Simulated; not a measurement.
# Tl_Sr (+1) in a 54-atom cell of SrO (Fm-3m)

Wanted: the geometry of Tl_Sr at charge +1 in SrO (Fm-3m), and the states that it brings. We take a cell of 54 host atoms with 1 Sr taken out and 1 Tl put in.

Main program and level: unnamed code; plane-wave PAW DFT, r2SCAN; relaxation and single points of a defect supercell at fixed charge in a uniform background.

## Step 1: Set-up

The cell holds 54 atoms: 26 Sr, 27 O and 1 Tl. Its edges and angles: a = 10.947 Å, b = 10.947 Å, c = 10.947 Å, α = 60.0°, β = 60.0°, γ = 60.0°. It derives from SrO (space group Fm-3m). Nearest the centre at fractional (0.500, 0.500, 0.500): Tl27 at 0.00 Å, O30 at 2.58 Å, O36 at 2.58 Å, O52 at 2.58 Å, O48 at 2.58 Å, O46 at 2.58 Å, O34 at 2.58 Å, Sr11 at 3.65 Å. The cell carries charge +1.

As a file:

```xyz
54
Lattice="0.0000 7.7404 7.7404 7.7404 0.0000 7.7404 7.7404 7.7404 0.0000" Properties=species:S:1:pos:R:3 pbc="T T T"
Sr    2.5801    2.5801    2.5801
O     0.0000    0.0000    0.0000
Sr    5.1603    5.1603    2.5801
O     2.5801    2.5801    0.0000
Sr    7.7404    7.7404    2.5801
O     5.1603    5.1603    0.0000
Sr    5.1603    2.5801    5.1603
O     2.5801    0.0000    2.5801
Sr    7.7404    5.1603    5.1603
O     5.1603    2.5801    2.5801
Sr   10.3205    7.7404    5.1603
O     7.7404    5.1603    2.5801
Sr    7.7404    2.5801    7.7404
O     5.1603    0.0000    5.1603
Sr   10.3205    5.1603    7.7404
O     7.7404    2.5801    5.1603
Sr   12.9007    7.7404    7.7404
O    10.3205    5.1603    5.1603
Sr    2.5801    5.1603    5.1603
O     0.0000    2.5801    2.5801
Sr    5.1603    7.7404    5.1603
O     2.5801    5.1603    2.5801
Sr    7.7404   10.3205    5.1603
O     5.1603    7.7404    2.5801
Sr    5.1603    5.1603    7.7404
O     2.5801    2.5801    5.1603
Tl    7.7404    7.7404    7.7404
O     5.1603    5.1603    5.1603
Sr   10.3205   10.3205    7.7404
O     7.7404    7.7404    5.1603
Sr    7.7404    5.1603   10.3205
O     5.1603    2.5801    7.7404
Sr   10.3205    7.7404   10.3205
O     7.7404    5.1603    7.7404
Sr   12.9007   10.3205   10.3205
O    10.3205    7.7404    7.7404
Sr    2.5801    7.7404    7.7404
O     0.0000    5.1603    5.1603
Sr    5.1603   10.3205    7.7404
O     2.5801    7.7404    5.1603
Sr    7.7404   12.9007    7.7404
O     5.1603   10.3205    5.1603
Sr    5.1603    7.7404   10.3205
O     2.5801    5.1603    7.7404
Sr    7.7404   10.3205   10.3205
O     5.1603    7.7404    7.7404
Sr   10.3205   12.9007   10.3205
O     7.7404   10.3205    7.7404
Sr    7.7404    7.7404   12.9007
O     5.1603    5.1603   10.3205
Sr   10.3205   10.3205   12.9007
O     7.7404    7.7404   10.3205
Sr   12.9007   12.9007   12.9007
O    10.3205   10.3205   10.3205
```

Known beforehand: the electronic dielectric constant, 3.86, and the static one, 21.43, computed on the host (DFPT, PBEsol, on the r2SCAN cell), and a cell off the functional's own equilibrium shifts the ionic part.

The cell's shortest repeat is 10.9 Å.

## Step 2: Geometry, r2SCAN

Each atom starts 0.05 Å or so off its site in a random direction: a symmetric start keeps its symmetry, and would miss off-centre moves and Jahn–Teller distortions. Forces are taken at one point at (¼, ¼, ¼). The cell holds 1 electron fewer than the neutral one, with a uniform background that keeps it neutral on the whole.

Input file qp1.relax/input.yaml:

```yaml
crystal:
  lattice:
    - [0.0, 2.58013597, 2.58013597]
    - [2.58013597, 0.0, 2.58013597]
    - [2.58013597, 2.58013597, 0.0]
  atoms:
    - { symbol: Sr, position: [0.5, 0.5, 0.5] }
    - { symbol: O, position: [0.0, 0.0, 0.0] }
  supercell: [3, 3, 3]
  defects: [{ substitution: { at: 26, symbol: Tl } }]
total_charge: 1
basis:
  ecutwfc: 500
  xc_grid: 2
hamiltonian:
  xc: r2scan
  pseudopotentials: { kind: paw, paw: { folder: soft_1 } }
kpoints:
  mp_grid: { grid: [1, 1, 1], shift: [0.25, 0.25, 0.25] }
scf:
  occupations: { method: fixed }
  max_iter: 60
output:
  forces: true
  charged_corrections: { epsilon: 3.86, static_epsilon: 21.43 }
relax:
  f_tol: 0.02
  max_steps: 80
  random_displacement: { amplitude: 0.05, seed: 2368 }
checkpoint:
  write: "../qp1.relax.run"
  compress: false
  write_wavefunctions: true
  write_every: 100000
```

Launch:

```console
$ dft run input.yaml --threads 4 --pin off --max-ram 15073MiB --backend cpu --events-out ev --progress --plain --runs-dir out
```

Numbers of over 12 decimals in the logs are rounded to 6 here.

The log of the run:

```text
[... repeated set-up lines and file paths are left out, and long positions are rounded to six places ...]
Engine: dft, aarch64-unknown-linux-gnu
Pseudopotentials: kind: paw
Pseudopotential: Sr, paw, valence charge 10, recommended cutoff 500 eV (meta_gga), soft_1/Sr.paw
Pseudopotential: O, paw, valence charge 6, recommended cutoff 500 eV (meta_gga), soft_1/O.paw
Pseudopotential: Tl, paw, valence charge 13, recommended cutoff 500 eV (meta_gga), soft_1/Tl.paw
Functional definition: r2SCAN
  parameter k0 = 0.174
  parameter k1 = 0.065
  parameter a1 = 4.9479
  exchange = r2scan_x(k0 = k0, k1 = k1, a1 = a1)
  correlation = r2scan_c
Crystal: 54 atoms, lattice volume = 927.516 Å³
Basis set: ecut = 500 eV, 23505 PW (Γ), exchange–correlation on 160×160×160 points (8 copies of the dense FFT grid, shifted against one another)
Bands: 271, of which v1, the nominal top of the filled ones, is band 217 counted from 1 (216 counted from 0)
Symmetry: 1 space group operations
k-points: 1
Non-local potential: Sr, projectors of the file, l = 0: 3, l = 1: 2, l = 2: 2
Non-local potential: O, projectors of the file, l = 0: 2, l = 1: 2, l = 2: 1
Non-local potential: Tl, projectors of the file, l = 0: 2, l = 1: 2, l = 2: 2, l = 3: 1
PAW form: soft (Blöchl's): semilocal exchange-correlation on the pseudo side does not see the compensation charge
PAW frozen core: Sr, regenerated for the run's functional (the file was generated under x = pbe(κ = 0.804, μ = 0.219515), c = pbe(β = 0.066725))
PAW frozen core: O, regenerated for the run's functional (the file was generated under x = pbe(κ = 0.804, μ = 0.219515), c = pbe(β = 0.066725))
PAW frozen core: Tl, regenerated for the run's functional (the file was generated under x = pbe(κ = 0.804, μ = 0.219515), c = pbe(β = 0.066725))
PAW one-centre angular grid: Sr, 302 points (default); XC on 160 Gauss nodes
PAW one-centre angular grid: O, 302 points (default); XC on 160 Gauss nodes
PAW one-centre angular grid: Tl, 590 points (default); XC on 160 Gauss nodes
Initial density: superposition of atomic densities (chi_scale 0.1, normalization cell, long waves kept (reshape's long-wave potential 0.10 eV rms))
Initial wavefunctions: pseudopotential atomic-orbital guess
Functional: x = r2scan, c = r2scan; τ floored in thin density (d = 2e-4 eV/Å³)
SCF iter   1: F=—  HF=-119342.361253 eV  |F-HF|=—  |Δ(HF+E_count)|=         —  Δρ=7.28e-2  dr2=4.49e1  dr2_τ=1.91e0  ethr=3.10e-3  ⟨swp⟩=12.0  Hψ=1568  notcnv=0  defer=53
preconditioner: auto → Resta (q_TF=auto, 2.404 Å⁻¹)  ε∞=3.2  [insulator: Δε(μ)=1.938 eV  Ē_g=15.937 eV  n_scr=228 (ndim 8)  ℏωp=23.8 eV  f_vac=0.000  ε∞_Penn≈3.2]
SCF iter   2: F=—  HF=-119339.464882 eV  |F-HF|=—  |Δ(HF+E_count)|=    2.90e0  Δρ=3.00e-2  dr2=1.12e1  dr2_τ=1.22e0  ethr=3.10e-3  ⟨swp⟩=4.0  Hψ=553  notcnv=0  defer=51
SCF iter   3: F=—  HF=-119338.965915 eV  |F-HF|=—  |Δ(HF+E_count)|=   4.99e-1  Δρ=1.62e-2  dr2=2.63e0  dr2_τ=1.72e-1  ethr=2.57e-3  ⟨swp⟩=3.0  Hψ=374  notcnv=0  defer=50
SCF iter   4: F=—  HF=-119339.505885 eV  |F-HF|=—  |Δ(HF+E_count)|=   5.40e-1  Δρ=8.42e-3  dr2=7.95e-1  dr2_τ=3.84e-2  ethr=6.07e-4  ⟨swp⟩=4.0  Hψ=376  notcnv=0  defer=52
SCF iter   5: F=—  HF=-119339.527926 eV  |F-HF|=—  |Δ(HF+E_count)|=   2.20e-2  Δρ=5.66e-3  dr2=3.22e-1  dr2_τ=2.75e-2  ethr=1.83e-4  ⟨swp⟩=5.0  Hψ=422  notcnv=0  defer=53
SCF iter   6: F=—  HF=-119339.490794 eV  |F-HF|=—  |Δ(HF+E_count)|=   3.71e-2  Δρ=8.81e-4  dr2=6.77e-3  dr2_τ=7.58e-4  ethr=7.41e-5  ⟨swp⟩=3.0  Hψ=388  notcnv=0  defer=52
SCF iter   7: F=—  HF=-119339.493333 eV  |F-HF|=—  |Δ(HF+E_count)|=   2.54e-3  Δρ=4.44e-4  dr2=1.40e-3  dr2_τ=1.82e-4  ethr=1.56e-6  ⟨swp⟩=4.0  Hψ=483  notcnv=0  defer=52
SCF iter   8: F=—  HF=-119339.493742 eV  |F-HF|=—  |Δ(HF+E_count)|=   4.09e-4  Δρ=1.78e-4  dr2=2.16e-4  dr2_τ=2.94e-5  ethr=3.22e-7  ⟨swp⟩=2.0  Hψ=413  notcnv=0  defer=52
SCF iter   9: F=—  HF=-119339.493803 eV  |F-HF|=—  |Δ(HF+E_count)|=   6.03e-5  Δρ=8.48e-5  dr2=5.67e-5  dr2_τ=7.71e-6  ethr=4.99e-8  ⟨swp⟩=2.0  Hψ=403  notcnv=0  defer=52
SCF iter  10: F=-119339.493804 eV  HF=-119339.493804 eV  |F-HF|=4.73e-7  |Δ(HF+E_count)|=   1.88e-6  Δρ=2.38e-5  dr2=4.04e-6  dr2_τ=5.06e-7  ethr=2.30e-9  ⟨swp⟩=4.0  Hψ=981  notcnv=0
SCF 1 converged in 10 iterations: F = -119339.493804 eV  dr2 = 4.04e-6
  greatest PAW one-centre occupation: 0.989 electrons in one spin orbital (limit 2), on the Sr atom at site 8 (counted from 0), in its partial waves of l = 0
relax step   1: F+E_penalty+E_count = -119339.49380391 eV  Δ(F+E_penalty+E_count) = +0.000e0 eV  max|allowed force component| = 8.493e-1 eV/Å  Δτ_max = 0.0000 Å  (10 SCF iters, dr2 threshold 1.00e-5 eV, accepted)
[... the SCF cycles and remarks between the steps are left out from here to the last step ...]
relax step   2: F+E_penalty+E_count = -119339.36490360 eV  Δ(F+E_penalty+E_count) = +1.289e-1 eV  max|allowed force component| = 1.089e0 eV/Å  Δτ_max = 0.1948 Å  (7 SCF iters, dr2 threshold 4.51e-5 eV, rejected (line search))
relax step   3: F+E_penalty+E_count = -119340.12783733 eV  Δ(F+E_penalty+E_count) = -6.340e-1 eV  max|allowed force component| = 4.055e-1 eV/Å  Δτ_max = 0.0955 Å  (11 SCF iters, accepted)
relax step   4: F+E_penalty+E_count = -119340.23403179 eV  Δ(F+E_penalty+E_count) = -1.062e-1 eV  max|allowed force component| = 1.532e-1 eV/Å  Δτ_max = 0.1000 Å  (7 SCF iters, dr2 threshold 1.03e-5 eV, accepted)
relax step   5: F+E_penalty+E_count = -119340.25952142 eV  Δ(F+E_penalty+E_count) = -2.549e-2 eV  max|allowed force component| = 2.044e-2 eV/Å  Δτ_max = 0.0548 Å  (7 SCF iters, dr2 threshold 3.35e-6 eV, accepted)
SCF iter   1: F=—  HF=-119340.256767 eV  |F-HF|=—  |Δ(HF+E_count)|=         —  Δρ=4.65e-4  dr2=1.73e-3  dr2_τ=1.25e-2  ethr=2.79e-6  ⟨swp⟩=6.0  Hψ=638  notcnv=0  defer=51
SCF iter   2: F=—  HF=-119340.258411 eV  |F-HF|=—  |Δ(HF+E_count)|=   1.64e-3  Δρ=2.74e-4  dr2=4.63e-4  dr2_τ=7.10e-5  ethr=3.98e-7  ⟨swp⟩=2.0  Hψ=510  notcnv=0  defer=51
SCF iter   3: F=—  HF=-119340.258343 eV  |F-HF|=—  |Δ(HF+E_count)|=   6.78e-5  Δρ=1.29e-4  dr2=1.50e-4  dr2_τ=1.54e-5  ethr=1.07e-7  ⟨swp⟩=3.0  Hψ=404  notcnv=0  defer=51
SCF iter   4: F=—  HF=-119340.258332 eV  |F-HF|=—  |Δ(HF+E_count)|=   1.10e-5  Δρ=2.73e-5  dr2=6.04e-6  dr2_τ=6.58e-7  ethr=3.45e-8  ⟨swp⟩=2.0  Hψ=397  notcnv=0  defer=51
SCF iter   5: F=—  HF=-119340.260028 eV  |F-HF|=—  |Δ(HF+E_count)|=   1.70e-3  Δρ=1.33e-5  dr2=1.35e-6  dr2_τ=1.58e-7  ethr=1.39e-9  ⟨swp⟩=2.0  Hψ=412  notcnv=0  defer=50
SCF iter   6: F=—  HF=-119340.260028 eV  |F-HF|=—  |Δ(HF+E_count)|=   1.77e-7  Δρ=7.30e-6  dr2=4.01e-7  dr2_τ=5.19e-8  ethr=3.11e-10  ⟨swp⟩=2.0  Hψ=412  notcnv=0  defer=50
SCF iter   7: F=-119340.260028 eV  HF=-119340.260028 eV  |F-HF|=2.84e-9  |Δ(HF+E_count)|=   1.89e-8  Δρ=1.98e-6  dr2=1.92e-8  dr2_τ=2.33e-9  ethr=2.30e-11  ⟨swp⟩=3.0  Hψ=983  notcnv=0
SCF 6 converged in 7 iterations: F = -119340.260028 eV  dr2 = 1.92e-8
relax step   6: F+E_penalty+E_count = -119340.26002834 eV  Δ(F+E_penalty+E_count) = -5.069e-4 eV  max|allowed force component| = 2.192e-3 eV/Å  Δτ_max = 0.0087 Å  (7 SCF iters, accepted)
NSCF: frozen V_eff on 1 k-points
the band table was solved once a step of the walk had ended and its energy, with any forces and stress, was formed, with the checks that follow a solve (1420 applications of the Hamiltonian). They found nothing against the state; [...]
iter 1 solved again at ethr=4.44e-12 eV; its pass at ethr=3.10e-3 eV (dr2=1.93e-8 eV) is discarded
SCF iter   1: F=—  HF=-119340.260028 eV  |F-HF|=—  |Δ(HF+E_count)|=         —  Δρ=1.99e-6  dr2=1.92e-8  dr2_τ=2.33e-9  ethr=4.44e-12  ⟨swp⟩=2.0  Hψ=827  notcnv=0
SCF iter   2: F=-119340.260028 eV  HF=-119340.260028 eV  |F-HF|=2.62e-9  |Δ(HF+E_count)|=   4.99e-9  Δρ=1.10e-6  dr2=5.27e-9  dr2_τ=8.42e-10  ethr=4.42e-12  ⟨swp⟩=3.0  Hψ=683  notcnv=0
SCF 7 converged in 2 iterations: F = -119340.260028 eV  dr2 = 5.27e-9
NSCF: frozen V_eff on 1 k-points
the band table was solved once a step of the walk had ended and its energy, with any forces and stress, was formed, with the checks that follow a solve (960 applications of the Hamiltonian). They found nothing against the state; [...]
SCF converged after 2 iterations
Free energy (F): -119340.260028 eV
Harris-Foulkes:  -119340.260028 eV  (|F-HF|=2.62e-9)
Internal energy: -119340.260028 eV  (E = F + TS)
E sigma→0 (E₀):  -119340.260028 eV
Fermi energy:    7.501904 eV
--- Per-component energies (eV) ---
  E_band       = -1853.676488
  E_kinetic    = 10959.346440
  E_local      = -24260.615676  (includes V_loc(G=0)·N_el)
  E_nonlocal   = 7758.143539
  E_hartree    = 6619.337940
  E_xc         = -6416.715114
  E_vxc        = -7382.632440  (∫ρ·V_xc dr)
  E_paw        = -85168.645965  (= ΣΔE_a)
  E_vpaw       = -2592.640359  (= ΣTr[D̂ρ^β])
  E_aug_tail   = 0.007291  (compensation charges beyond the density's cutoff)
  E_vtau       = 426.038863  (kinetic-family band-sum trace: ∫τ·v_τ [+ j·A + Jᵃ·Aᵃ] dr)
  E_ewald      = -28827.498685
  E_core_change = -3.619798  (= ΣΔE_core)
  E_smearing   = -0.000000  (= −TS)
  E_closure    = -0.000000  (closes the sum)
  E_deformation_potential = 18.493413  (in the stress; not in F)
  Σ components = -119340.260028   (vs F -119340.260028, Δ=0.00e0)
--- Forces (eV/Å), atoms counted from 1 ---
  atom   1  Sr    -0.00052697    -0.00020143     0.00013303
  atom   2  O      0.00016356     0.00096970     0.00075911
  [... 6 atoms left out ...]
  atom   9  Sr     0.00027643     0.00000825    -0.00072505
  [... 1 atom left out ...]
  atom  11  Sr    -0.00004137     0.00024010    -0.00010814
  [... 3 atoms left out ...]
  atom  15  Sr     0.00017226    -0.00076901    -0.00043094
  [... 11 atoms left out ...]
  atom  27  Tl     0.00043702    -0.00050644     0.00043524
  [... 2 atoms left out ...]
  atom  30  O      0.00212414     0.00075263    -0.00078268
  [... 3 atoms left out ...]
  atom  34  O     -0.00071227     0.00072373     0.00074974
  [... 1 atom left out ...]
  atom  36  O     -0.00077748     0.00043965    -0.00186597
  [... 9 atoms left out ...]
  atom  46  O      0.00042087    -0.00084520     0.00206937
  [... 1 atom left out ...]
  atom  48  O      0.00126930    -0.00115965    -0.00018017
  [... 3 atoms left out ...]
  atom  52  O     -0.00218324     0.00000614     0.00010064
  [... 2 atoms left out ...]
  max |Σ_I F_I| component: 3.22e-3 eV/Å
--- Charged-cell corrections in eV (Makov–Payne, q = +1.000 e, ε = 21.430) ---
  F (periodic)     = -119340.260028  (uncorrected; the corrections below are reported, never added to it)
  E_corr1          = +0.099502  (monopole, q²α_M/2εL)
  F Makov-Payne    = -119340.160526  (F + E_corr1; no measured alignment; for a localised charge, not one spread in a band: unchecked)
  no potential alignment in this run, which stands beside a crystal: run the host's input off dft write-host-input, and read the two finished runs by dft place-levels (neither reads a slab, a wire or a sheet, whose cell leaves a vacuum)
--- Band table (eV) ---
  k-point 0: bands = ["-25.9154", "-25.8668", "-25.8632", "-25.8624", [... 263 left out ...] "15.5465", "15.5471", "15.6909", "15.6913"]
--- Relaxed structure (6 steps of the walk, 5 accepted, 0 SCFs on fresh bases) ---
  F+E_penalty+E_count = -119340.26002834 eV   max|allowed force component| = 2.192e-3 eV/Å
  atoms:
    - { symbol: Sr, position: [0.166834, 0.166838, 0.167552] }
    - { symbol: O, position: [-0.000156, -0.000155, 0.000518] }
    [... 6 atoms left out ...]
    - { symbol: Sr, position: [0.167024, 0.499796, 0.500478] }
    [... 1 atom left out ...]
    - { symbol: Sr, position: [0.167038, 0.499859, 0.833340] }
    [... 3 atoms left out ...]
    - { symbol: Sr, position: [0.167058, 0.832661, 0.500539] }
    [... 11 atoms left out ...]
    - { symbol: Tl, position: [0.499863, 0.499828, 0.500546] }
    [... 2 atoms left out ...]
    - { symbol: O, position: [0.341707, 0.341659, 0.658492] }
    [... 3 atoms left out ...]
    - { symbol: O, position: [0.341548, 0.657959, 0.342266] }
    [... 1 atom left out ...]
    - { symbol: O, position: [0.341776, 0.658149, 0.658781] }
    [... 9 atoms left out ...]
    - { symbol: O, position: [0.657936, 0.341545, 0.342293] }
    [... 1 atom left out ...]
    - { symbol: O, position: [0.658159, 0.341729, 0.658805] }
    [... 3 atoms left out ...]
    - { symbol: O, position: [0.658013, 0.658051, 0.342556] }
    [... 2 atoms left out ...]
```

It took 2 min on 4 threads of Arm Neoverse V2, shared host; peak memory 2.3 GiB.

Relaxation path:

| step | energy less that of the first step (eV) | largest force component (eV/Å) |
| --- | --- | --- |
| 1 | 0.0000 | 0.8493 |
| 2 | 0.1289 | 1.0887 |
| 3 | -0.6340 | 0.4055 |
| 4 | -0.7402 | 0.1532 |
| 5 | -0.7657 | 0.0204 |
| 6 | -0.7662 | 0.0022 |

Relaxation step 2 was tried and not accepted.

The atoms that moved most (Å, from the sites as typed, ahead of the random displacement, the mean shift of all atoms taken out):

| atom | dx | dy | dz | length |
| --- | --- | --- | --- | --- |
| O30 | -0.002 | -0.002 | 0.132 | 0.132 |
| O52 | 0.002 | 0.001 | -0.131 | 0.131 |
| O36 | -0.130 | 0.001 | 0.002 | 0.130 |
| O46 | 0.130 | -0.001 | -0.002 | 0.130 |
| O48 | 0.001 | -0.130 | 0.001 | 0.130 |
| O34 | -0.001 | 0.130 | -0.002 | 0.130 |
| O50 | 0.007 | 0.007 | -0.007 | 0.013 |
| O26 | -0.007 | -0.007 | 0.007 | 0.013 |

The largest force component ends at 0.0022 eV/Å, within the tolerance of 0.02 eV/Å. The energy fell by 0.77 eV, counted from the randomly displaced start.

Neighbours of Tl27 at the end:

| atom | distance (Å) |
| --- | --- |
| O30 | 2.448 |
| O52 | 2.449 |
| O46 | 2.450 |
| O48 | 2.450 |
| O36 | 2.450 |
| O34 | 2.451 |
| Sr39 | 3.643 |
| Sr43 | 3.643 |
| Sr23 | 3.643 |
| Sr11 | 3.643 |
| Sr31 | 3.643 |
| Sr15 | 3.643 |
| Sr25 | 3.644 |
| Sr29 | 3.644 |
| Sr9 | 3.644 |
| Sr45 | 3.644 |

[end of part 1 of 2]

[Logs are printed without paths, hosts, clocks, repeated set-up lines and the standing remarks that a program may print on its own settings, such as how far it seeks lower states.]

[Hosts, paths, dates, database ids (printed as entryN), source tags and the programs' standing remarks are cut or masked in the printed files.]

[A defect's name tells the site on which it was built; relaxed atoms can leave that site.]

[For some hosts the program warned that the k-mesh of the response run may be too coarse for force constants and the static dielectric constant; such warnings are not shown here.]
